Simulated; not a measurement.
# Self-trapping of an added hole in Ga2S3 (Cc), part 2 of 2

Question: is an added hole in Ga2S3 (Cc) a free carrier or a small polaron? The trial puts it on one S atom. The model is a cell of 40 host atoms; several levels of theory are compared, with their cost.

Plane-wave PAW DFT, PBE0 form with 0.159 exact exchange; relaxation of all atoms of a supercell at fixed charge in a uniform background; PAW set soft_1.

So far: The starting structure; Relaxation with the hole, PBE0 (α = 0.159).

In doubt: the hybrid run may have settled on a false gap or state (step 2), so the values of those runs are not to be relied on; a hybrid run on one k-point (steps 2, 4), which bears on gaps, levels and energies.

### 2. Relaxation with the hole, PBE0 (α = 0.159) (continued)

The steps of the relaxation:

| step | energy less that of the first step (eV) | largest force component (eV/Å) |
| --- | --- | --- |
| 1 | 0.0000 | 1.7358 |
| 2 | -0.5479 | 0.8647 |
| 3 | -0.7046 | 0.1036 |
| 4 | -0.7244 | 0.0369 |
| 5 | -0.7259 | 0.0126 |

The atoms that moved most (Å, from the sites as typed, ahead of the random displacement):

| atom | dx | dy | dz | length |
| --- | --- | --- | --- | --- |
| Ga16 | -0.017 | -0.243 | 0.118 | 0.271 |
| Ga7 | 0.188 | 0.079 | 0.070 | 0.216 |
| S39 | 0.003 | 0.052 | -0.025 | 0.058 |
| S38 | -0.001 | 0.050 | -0.022 | 0.055 |
| S40 | -0.002 | 0.048 | -0.020 | 0.052 |
| S33 | 0.001 | -0.045 | -0.022 | 0.051 |
| S36 | 0.000 | -0.044 | -0.023 | 0.050 |
| S37 | -0.002 | 0.046 | -0.020 | 0.050 |

Final coordinates:

```xyz
40
Lattice="-3.6046 6.3942 6.0058 7.5186 0.0000 5.9972 11.1233 6.3942 -0.0086" Properties=species:S:1:pos:R:3 pbc="T T T"
Ga    1.9252    3.6609    2.2613
Ga    7.4839    6.8597    2.2573
Ga    3.8799    6.8598    8.2626
Ga    9.4424   10.0554    8.2574
Ga   11.2458    2.7360    5.2553
Ga   16.8054    5.9327    5.2509
Ga    5.6814    5.9313    5.2604
Ga   11.2446    9.1307    5.2542
Ga    3.7283    0.6361    2.2456
Ga    9.2871    3.8337    2.2435
Ga    5.6848    3.8335    8.2501
Ga   11.2466    7.0307    8.2433
Ga    7.4867    2.5637    5.2474
Ga   13.0484    5.7610    5.2408
Ga    1.9255    5.7613    5.2487
Ga    7.4849    8.9582    5.2466
S    -0.0096    2.6070    2.9501
S     5.5519    5.8036    2.9464
S     1.9481    5.8033    8.9520
S     7.5081    9.0023    8.9475
S     9.3116    3.7896    5.9450
S    14.8730    6.9881    5.9409
S     3.7498    6.9878    5.9489
S     9.3100   10.1843    5.9438
S     7.3936    2.6807    2.9403
S    12.9586    5.8768    2.9339
S     9.3542    5.8763    8.9393
S    14.9141    9.0760    8.9369
S     5.5927    3.7155    5.9434
S    11.1557    6.9152    5.9360
S     0.0321    6.9143    5.9448
S     5.5918   10.1114    5.9422
S     7.4968    0.5075    6.0778
S    13.0555    3.7090    6.0767
S     1.9315    3.7092    6.0860
S     7.4956    6.9031    6.0769
S     3.7351    2.6874    3.0820
S     9.2974    5.8888    3.0753
S     5.6963    5.8908    9.0780
S    11.2531    9.0838    9.0783
```

The moves above count from the input, in which the atoms at the trial site were already displaced.

The atoms nearest to the centre after the run:

| atom | distance (Å) |
| --- | --- |
| S36 | 0.051 |
| Ga16 | 2.184 |
| Ga7 | 2.242 |
| S20 | 3.511 |
| S27 | 3.559 |
| S39 | 3.636 |
| S21 | 3.647 |
| S30 | 3.665 |
| S38 | 3.677 |
| S32 | 3.695 |
| S24 | 3.714 |

The sizes of the moments in the atoms' spheres add to about 0.7 μB, shared by about 12 atoms in effect: the carrier has spread out.

### 3. The states that it is compared with

Its energy has a meaning only beside the cell without the carrier and the carrier left in the undistorted cell, under the same functional.

Times on 8 threads of Arm Neoverse V2, shared host:

| charge | start | kind | largest moment on one atom (μB) | time |
| --- | --- | --- | --- | --- |
| 0 | ideal sites | relaxation | - | 81 s |
| +1 | the relaxed neutral cell | single point, state in doubt | 0.07 | 1.9 min |

### 4. States in the gap, PBE0 (α = 0.159)

A single point on the relaxed atoms asks for the levels and how far each is spread.

The input, qp1_M1_trap.hyb/input.yaml:

```yaml
crystal:
  checkpoint: "../qp1_M1_trap.hrelax.run"
  host: checkpoint
total_charge: 1
basis:
  ecutwfc: 420
  xc_grid: 2
hamiltonian:
  xc: { preset: pbe0, exx: 0.159 }
  pseudopotentials: { kind: paw, paw: { folder: soft_1 } }
kpoints:
  mp_grid: { grid: [1, 1, 1] }
magnetization:
  spin_polarized: true
  initial_magnetization: 1
  spin_locking: { lock_magnetization: hard }
scf:
  occupations: { method: fixed }
  max_iter: 80
output:
  forces: true
  charged_corrections:
    epsilon: [[6.16, 0.0, -0.09], [0.0, 6.27, 0.0], [-0.09, 0.0, 6.43]]
    static_epsilon: [[9.44, 0.0, -1.87], [0.0, 9.31, 0.0], [-1.87, 0.0, 12.55]]
    defect_position: [0.55018, 0.466921, 0.536468]
  eigenvalues: true
  eigenstates: { localisation: true }
  populations: true
  efg: {}
  write_density: true
  write_potential: true
  volumetric_format: npy
checkpoint:
  read: "../qp1_M1_trap.hrelax.run"
  write: "../qp1_M1_trap.hyb.run"
  compress: false
  write_wavefunctions: true
  write_every: 100000
```

On the command line:

```console
> dft run input.yaml --threads 8 --pin off --max-ram 17899MiB --backend cpu --events-out ev --progress --plain --runs-dir out
```

Numbers of over 12 decimals in the logs are rounded to 6 here.

Log:

```text
[...]
crystal.checkpoint: the structure is that of <dir>, a `relax` run, at its step 5: its result, under {"exchange":"pbe","correlation":"pbe","exx":{"coeff":0.159,"omega":null}} at a charge of 1 e; 40 atoms read, 1 with a starting moment; [...]
[...]
Crystal: 40 atoms, lattice volume = 853.911 Å³
Basis set: ecut = 420 eV, 16707 PW (Γ), exchange–correlation on 128×144×180 points (8 copies of the dense FFT grid, shifted against one another)
Bands: 216, of which v1, the nominal top of the filled ones, is band 176 counted from 1 (175 counted from 0)
Symmetry: 1 space group operations
[...]
k-points: 1
[...]
Stability of the state it starts from, as read at its close in the collinear treatment: not read, because the functional holds exact exchange (a hybrid, or Hartree-Fock), whose exchange loop this test does not read (fock_operator); its run was given moments
[...]
Frozen-core exchange: fock
[...]
SCF iter   2: F=-82227.102805 eV  HF=-82227.102805 eV  |F-HF|=1.06e-9  |Δ(HF+E_count)|=  8.59e-10  Δρ=4.72e-7 (↑3.44e-7 ↓4.72e-7)  dr2=2.74e-9  dr2_m=7.08e-10  M=1.000 μB ∫|m|=1.213 μB  ethr=2.38e-12  ⟨swp⟩=5.5  Hψ=1129  notcnv=0  defer=1
SCF 1 converged in 2 iterations: F = -82227.102805 eV  dr2 = 2.74e-9
[...]
hybrid outer 1: dexx = +2.363e-9 eV, tail = 7.56e-9 eV
[...]
SCF 2 converged in 4 iterations: F = -82227.102805 eV  dr2 = 7.74e-11
[...]
atom  27  S  V_zz =   -10.646942   η = 0.1152   by run symmetry: allowed
[...]
atom  30  S  V_zz =   -10.638865   η = 0.1157   by run symmetry: allowed
[...]
atom  32  S  V_zz =   -10.654394   η = 0.1168   by run symmetry: allowed
[...]
atom  36  S  V_zz =   -10.791902   η = 0.6904   by run symmetry: allowed
[...]
atom  38  S  V_zz =   -10.819662   η = 0.6866   by run symmetry: allowed
[...]
atom  39  S  V_zz =   -10.796574   η = 0.6893   by run symmetry: allowed
[...]
F Makov-Payne    = n/a  (the rows are of the electrons' constant alone; dft place-levels tells what screens the charge)
[...]
--- Band table (eV) ---
[...]
--- Löwdin populations: 40 sites ---
  site symbol       q [e]    m [muB]
     0     Ga     12.6388    -0.0064
     1     Ga     12.6389    -0.0067
  [... 4 atoms left out ...]
     6     Ga     12.6388    -0.0067
  [... 8 atoms left out ...]
    15     Ga     12.6510    -0.0050
  [... 3 atoms left out ...]
    19      S      6.1128     0.0093
    20      S      6.1126     0.0093
  [... 5 atoms left out ...]
    26      S      6.1104     0.0108
  [... 2 atoms left out ...]
    29      S      6.1105     0.0108
  [... 1 atom left out ...]
    31      S      6.1102     0.0112
  [... 3 atoms left out ...]
    35      S      6.1824     0.1197
  [... 1 atom left out ...]
    37      S      6.1826     0.1191
    38      S      6.1826     0.1197
  [... 1 atom left out ...]
  spilling = 0.004081 (of n_electrons = 351.000000)
[key lines of the parts left out:]
Magnetization: 1.0000 μB (176.0000 up, 175.0000 down)
Free energy (F): -82227.102805 eV
Fermi energy:    4.990069 (↑ 4.908724, ↓ 4.990069) eV
```

Run time: 57 s. Hardware: 8 threads of Arm Neoverse V2, shared host; peak memory 2.1 GiB.

In the SCF lines HF is the Harris–Foulkes energy and dr2 the Hartree energy of the density residual, in eV; the loop may stop once dr2 is under the threshold and the program's other checks hold. Hψ counts applications of the Hamiltonian.

From eigenstates.tsv, first k-point; energies on the run's zero. The participation number counts the atoms that a state is spread over, of 40; bands count from 0.

| spin | band | energy (eV) | occupation | participation | largest share on | share |
| --- | --- | --- | --- | --- | --- | --- |
| down | 169 | 4.183 | 1.00 | 10.0 | S38 | 0.17 |
| down | 170 | 4.417 | 1.00 | 28.3 | S26 | 0.04 |
| down | 171 | 4.533 | 1.00 | 10.4 | S36 | 0.17 |
| down | 172 | 4.534 | 1.00 | 10.4 | S39 | 0.17 |
| down | 173 | 4.549 | 1.00 | 25.5 | S35 | 0.06 |
| down | 174 | 4.990 | 1.00 | 12.0 | S35 | 0.10 |
| down | 175 | 5.723 | 0.00 | 13.3 | S36 | 0.10 |
| down | 176 | 8.147 | 0.00 | 39.5 | S25 | 0.03 |
| down | 177 | 8.609 | 0.00 | 39.9 | S24 | 0.03 |
| down | 178 | 8.778 | 0.00 | 37.3 | Ga15 | 0.04 |
| down | 179 | 8.778 | 0.00 | 37.3 | Ga12 | 0.04 |
| up | 170 | 4.263 | 1.00 | 11.6 | S33 | 0.15 |
| up | 171 | 4.264 | 1.00 | 11.6 | S39 | 0.15 |
| up | 172 | 4.397 | 1.00 | 28.3 | S26 | 0.05 |
| up | 173 | 4.473 | 1.00 | 26.9 | S22 | 0.05 |
| up | 174 | 4.622 | 1.00 | 12.2 | S38 | 0.10 |
| up | 175 | 4.909 | 1.00 | 13.9 | S35 | 0.10 |
| up | 176 | 8.135 | 0.00 | 39.5 | S25 | 0.03 |
| up | 177 | 8.585 | 0.00 | 39.9 | S24 | 0.03 |
| up | 178 | 8.764 | 0.00 | 37.0 | Ga15 | 0.04 |
| up | 179 | 8.764 | 0.00 | 37.0 | Ga12 | 0.04 |
| up | 180 | 8.872 | 0.00 | 39.9 | Ga9 | 0.03 |

Under PBE0 form with 0.159 exact exchange at the zone centre alone, the highest filled state is spin down, spread over 12 of 40 atoms, and the lowest empty one, 0.73 eV above it, is spin down, spread over 13 of 40 atoms.

Valence electrons by atom (Löwdin), nearest atoms first, with the excess over far atoms of the same element, which can also hold differences between inequivalent host sites (the log counts sites from 0):

| atom | distance from the centre (Å) | electrons | excess |
| --- | --- | --- | --- |
| S36 | 0.05 | 6.182 | 0.038 |
| Ga16 | 2.18 | 12.651 | 0.005 |
| Ga7 | 2.24 | 12.639 | -0.007 |
| S20 | 3.51 | 6.113 | -0.032 |
| S27 | 3.56 | 6.110 | -0.034 |
| S39 | 3.64 | 6.183 | 0.038 |
| S21 | 3.65 | 6.113 | -0.032 |
| S30 | 3.66 | 6.111 | -0.034 |

Spin density in the bc plane at fractional x = 0.550, through the centre, with atoms of Ga and S within 0.45 Å of it.

Values in units of 1e-2 e/Å³, 13 rows by 16 columns, each cell a mean:
```
 0.0  0.0  0.0  0.0  0.0  0.0  0.0  0.3  1.3  1.0  0.2  0.0  0.0  0.3  0.3  0.0
 0.1  0.0  0.0  0.0  0.0  0.0  0.0  0.0  0.0  0.1  0.0  0.0  0.0  0.0  0.1  0.1
 0.5  0.2  0.0  0.0  0.0  0.0  0.0  0.0  0.0  0.0  0.0  0.0  0.0  0.0  0.0  0.2
 0.0  0.0  0.0  0.0  0.1  0.1  0.0  0.0  0.0  0.0  0.0  0.1  0.2  0.1  0.0  0.0
 0.0  0.0  0.0  0.0  0.3  0.8  0.7  0.1  0.0  0.0  0.0  0.0  0.0  0.0  0.0  0.0
 0.0  0.0  0.0  0.0  0.0  0.4  1.1  0.4  0.0  0.0  0.0  0.0  0.0  0.0  0.0  0.0
 0.0  0.0  0.0  0.0  0.0 -0.1  0.0  0.7  1.8  0.8  0.1  0.0  0.1  0.2  0.1  0.0
 0.0  0.0  0.0  0.0  0.0  0.0  0.0  0.0  0.4  0.5  0.1  0.0  0.0  0.1  0.2  0.0
 0.4  0.1  0.0  0.0  0.0  0.0  0.0  0.0  0.0  0.0  0.0  0.0  0.0  0.0  0.0  0.2
 0.2  0.1  0.0  0.0  0.0  0.0  0.0  0.0  0.0  0.0  0.0  0.1  0.1  0.1  0.0  0.0
 0.0  0.0  0.0  0.0  0.2  0.3  0.1  0.0  0.0  0.0  0.0  0.0  0.1  0.1  0.0  0.0
 0.0  0.0  0.0  0.0  0.2  0.9  1.4  0.3  0.0  0.0  0.0  0.0  0.0  0.0  0.0  0.0
 0.0  0.0  0.0  0.0  0.0  0.0  0.3  0.5  0.6  0.1  0.0  0.0  0.0  0.0  0.0  0.0
```
Columns run along b (9.6 Å), rows up along c (12.8 Å). Atoms in or near the plane, at fractional coordinates: Ga at (0.37, 0.42), Ga at (0.37, 0.92), Ga at (0.87, 0.09), Ga at (0.87, 0.59), S at (0.95, 0.38), S at (0.95, 0.88), S at (0.47, 0.03), S at (0.47, 0.53).

Electrostatic potential energy in the bc plane at fractional x = 0.550, through the centre, with atoms of Ga and S within 0.45 Å of it. With pseudopotentials it is smooth inside the atoms' cores, unlike the true potential.

Ten even steps from '_' (-34 eV) to '@' (11 eV), each cell a mean:
```
%%@@@@@@@@%%##**%%%%####++::..--##@@@@@@@@%%##****##%%
%%@@@@@@@@@@%%##%%@@@@%%##%%####%%@@@@@@@@@@**..__..++
--##@@@@@@@@@@%%####@@@@####%%@@@@@@@@@@@@@@%%--__..__
__--%%@@@@@@@@@@@@%%##****##%%@@@@@@@@@@@@@@@@%%==..__
::==##%%%%%%%%@@@@@@@@%%%%%%%%@@@@@@@@@@@@@@@@@@@@##==
%%%%%%%%%%####%%@@@@@@@@@@@@@@@@@@@@@@@@@@@@@@@@@@@@@@
@@@@@@@@%%%%####%%@@@@@@@@@@@@@@@@@@@@%%%%%%@@@@@@@@@@
@@@@@@@@@@@@%%%%%%%%@@@@@@@@@@@@@@@@%%%%****##%%@@@@@@
@@@@@@@@@@@@@@@@%%######%%@@@@@@@@@@@@%%**%%@@%%##%%@@
@@@@@@@@@@@@@@@@%%**::..--**@@@@@@@@@@@@####@@@@@@##%%
%%@@@@@@@@@@%%%%%%##--__..__==%%@@@@@@@@@@%%##%%@@%%**
%%%%@@@@@@%%##**######--______==%%@@@@@@@@@@%%####****
%%@@@@@@@@%%##**%%%%####++::..--##@@@@@@@@%%##****##%%
%%@@@@@@@@@@%%##%%@@@@%%##%%####%%@@@@@@@@@@**..__..++
--##@@@@@@@@@@%%####@@@@####%%@@@@@@@@@@@@@@%%--__..__
__--%%@@@@@@@@@@@@%%####**##%%@@@@@@@@@@@@@@@@%%==..__
::==##%%%%%%%%@@@@@@@@%%%%%%%%@@@@@@@@@@@@@@@@@@@@##==
%%%%%%%%%%####%%@@@@@@@@@@@@@@@@@@@@@@@@@@@@@@@@@@@@@@
@@@@@@@@%%%%####%%@@@@@@@@@@@@@@@@@@@@%%%%%%@@@@@@@@@@
@@@@@@@@@@@@%%%%%%%%@@@@@@@@@@@@@@@@%%%%****##%%@@@@@@
@@@@@@@@@@@@@@@@%%######%%@@@@@@@@@@@@%%**%%@@%%##%%@@
@@@@@@@@@@@@@@@@%%**::..--**@@@@@@@@@@@@####@@@@@@##%%
%%@@@@@@@@@@%%%%%%##--__....==%%@@@@@@@@@@%%##%%@@%%**
##%%@@@@@@%%##****####::______==%%@@@@@@@@@@%%##******
```
Columns run along b (9.6 Å; values clipped at the 3rd and 97th percentile), rows up along c (12.8 Å). Atoms in or near the plane, at fractional coordinates: Ga at (0.37, 0.42), Ga at (0.37, 0.92), Ga at (0.87, 0.09), Ga at (0.87, 0.59), S at (0.95, 0.38), S at (0.95, 0.88), S at (0.47, 0.03), S at (0.47, 0.53).

Valence density in the bc plane at fractional x = 0.550, through the centre, with atoms of Ga and S within 0.45 Å of it. It is the smooth field of the valence electrons, not physical close to the nuclei.

Ten steps, logarithmic in the rise over the least value, from '_' (0.02 × 1e0 e/Å³) to '@' (8.95 × 1e0 e/Å³), each cell a mean:
```
::..____....::==**##++====++++++==::..__..::========--
--::______..::--**%%@@**==--------::..__..::==++++++==
++--::..____..::--++####==::::......______..--++++====
++++--::..____....::------::....____________..--==++==
++++==--::....__........::......________________::--==
--------::::::....________......______....________..::
__......::::::::::..______________......::::....______
__________..::::--::::..__________....::------::..____
____________..::--====--::..________..::--++##**==::..
..__________....--==++++++==::________..::==%%@@%%==::
......__........::==++++==++==--..______..::==####**--
::..__......::------==++====++++--..____..::----====--
::..____....::==**##++====++++++==::..__..::========--
--::______..::--**%%@@**==--------::..__..::==++++++==
++--::..____..::--++####==::::......______..--++++====
++++--::..____....::--==--::....____________..--==++==
++++==--::....__........::......______________..::--==
--------::::::....________......______....________..::
__......::::::::::..______________......::::....______
__________..::::--::::..__________....::------::..____
____________..::--====--::..________..::--++##**==::..
..__________....--==++++++==::________..::==%%@@%%==::
......__........::==++++==++==--..______..::==##%%**--
::..........::------==++====++++--..____..::----====--
```
Columns run along b (9.6 Å), rows up along c (12.8 Å). Atoms in or near the plane, at fractional coordinates: Ga at (0.37, 0.42), Ga at (0.37, 0.92), Ga at (0.87, 0.09), Ga at (0.87, 0.59), S at (0.95, 0.38), S at (0.95, 0.88), S at (0.47, 0.03), S at (0.47, 0.53).

Uncorrected and at zero smearing, the relaxed cell lies 0.04 eV below the carrier in the undistorted cell.

No level is given here: the program refused to align this charged cell with the host.

### 5. Relaxing again with PBEsol

The relaxed structure is now handed to a plain semilocal functional and relaxed again, to see what is left without exact exchange or U. The start is the structure of PBE0 (α = 0.159), where the carrier had already spread, so this step is a weak test of trapping.

The input, qp1_M1_trap.semirelax/input.yaml:

```yaml
crystal:
  checkpoint: "../qp1_M1_trap.hrelax.run"
  host: checkpoint
total_charge: 1
basis:
  ecutwfc: 420
  xc_grid: 2
hamiltonian:
  xc: pbesol
  pseudopotentials: { kind: paw, paw: { folder: soft_1 }, xc_functional: pbe }
kpoints:
  mp_grid: { grid: [1, 1, 1] }
magnetization:
  spin_polarized: true
  initial_magnetization: 1
  spin_locking: { lock_magnetization: hard }
scf:
  occupations: { method: fermi_dirac, width: 0.01 }
  max_iter: 80
output:
  forces: true
  charged_corrections:
    epsilon: [[6.16, 0.0, -0.09], [0.0, 6.27, 0.0], [-0.09, 0.0, 6.43]]
    static_epsilon: [[9.44, 0.0, -1.87], [0.0, 9.31, 0.0], [-1.87, 0.0, 12.55]]
    defect_position: [0.55018, 0.466921, 0.536468]
relax:
  f_tol: 0.02
  max_steps: 60
  escape_saddle: false
checkpoint:
  read: "../qp1_M1_trap.hrelax.run"
  write: "../qp1_M1_trap.semirelax.run"
  compress: false
  write_wavefunctions: true
  write_every: 100000
```

It took 9.6 s on 8 threads; peak memory 1.5 GiB.

The relaxation took 2 steps and gained 0.00 eV.

From the single point at the end of this step. The sizes of the moments in the atoms' spheres add to about 0.6 μB, shared by about 12 atoms in effect: the carrier has spread out.

No level is given here: the program refused to align this charged cell with the host.

### 6. All levels of theory side by side

| level of theory | atoms | atoms that share the moment | localised | time for the trial state |
| --- | --- | --- | --- | --- |
| PBE0 (α = 0.159) † | relaxed | about 12 | no | 7 min |
| PBEsol | relaxed | about 12 | no | 16 s |

† Here the hybrid relaxation or its single point carries a warning about the state that it reached (a narrow gap in its semilocal warm-up or between frontier levels), so a lower state with the carrier may exist.

### 7. Summary of results

| Property | Result |
| --- | --- |
| carrier localised (PBEsol) | no |
| state found, lowest state in doubt (PBE0 (α = 0.159)) | spread out |

With PBE0 (α = 0.159) the hole did not stay localised from this start: it is shared by about 12 of the 40 atoms in effect. The hybrid relaxation or its single point carries a warning about the state that it reached (a narrow gap in its semilocal warm-up or between frontier levels), so a lower state with the carrier may exist; the numbers describe the state found. It spreads at every relaxed level of theory in the table. Semilocal functionals favour spread carriers, so their answer alone decides nothing. The point with the carrier in the undistorted cell ran without the search for lower states. One trial site was relaxed, so another site or form can lie lower. What this leaves open: sampling at the zone centre alone can move energies of charged and open-shell states by tenths of an eV or more in cells of this size.

[Logs are printed without paths, hosts, clocks, repeated set-up lines and the standing remarks that a program may print on its own settings, such as how far it seeks lower states.]

[Hosts, paths, dates, database ids (printed as entryN), source tags and the programs' standing remarks are cut or masked in the printed files.]

[For some hosts the program warned that the k-mesh of the response run may be too coarse for force constants and the static dielectric constant; such warnings are not shown here.]
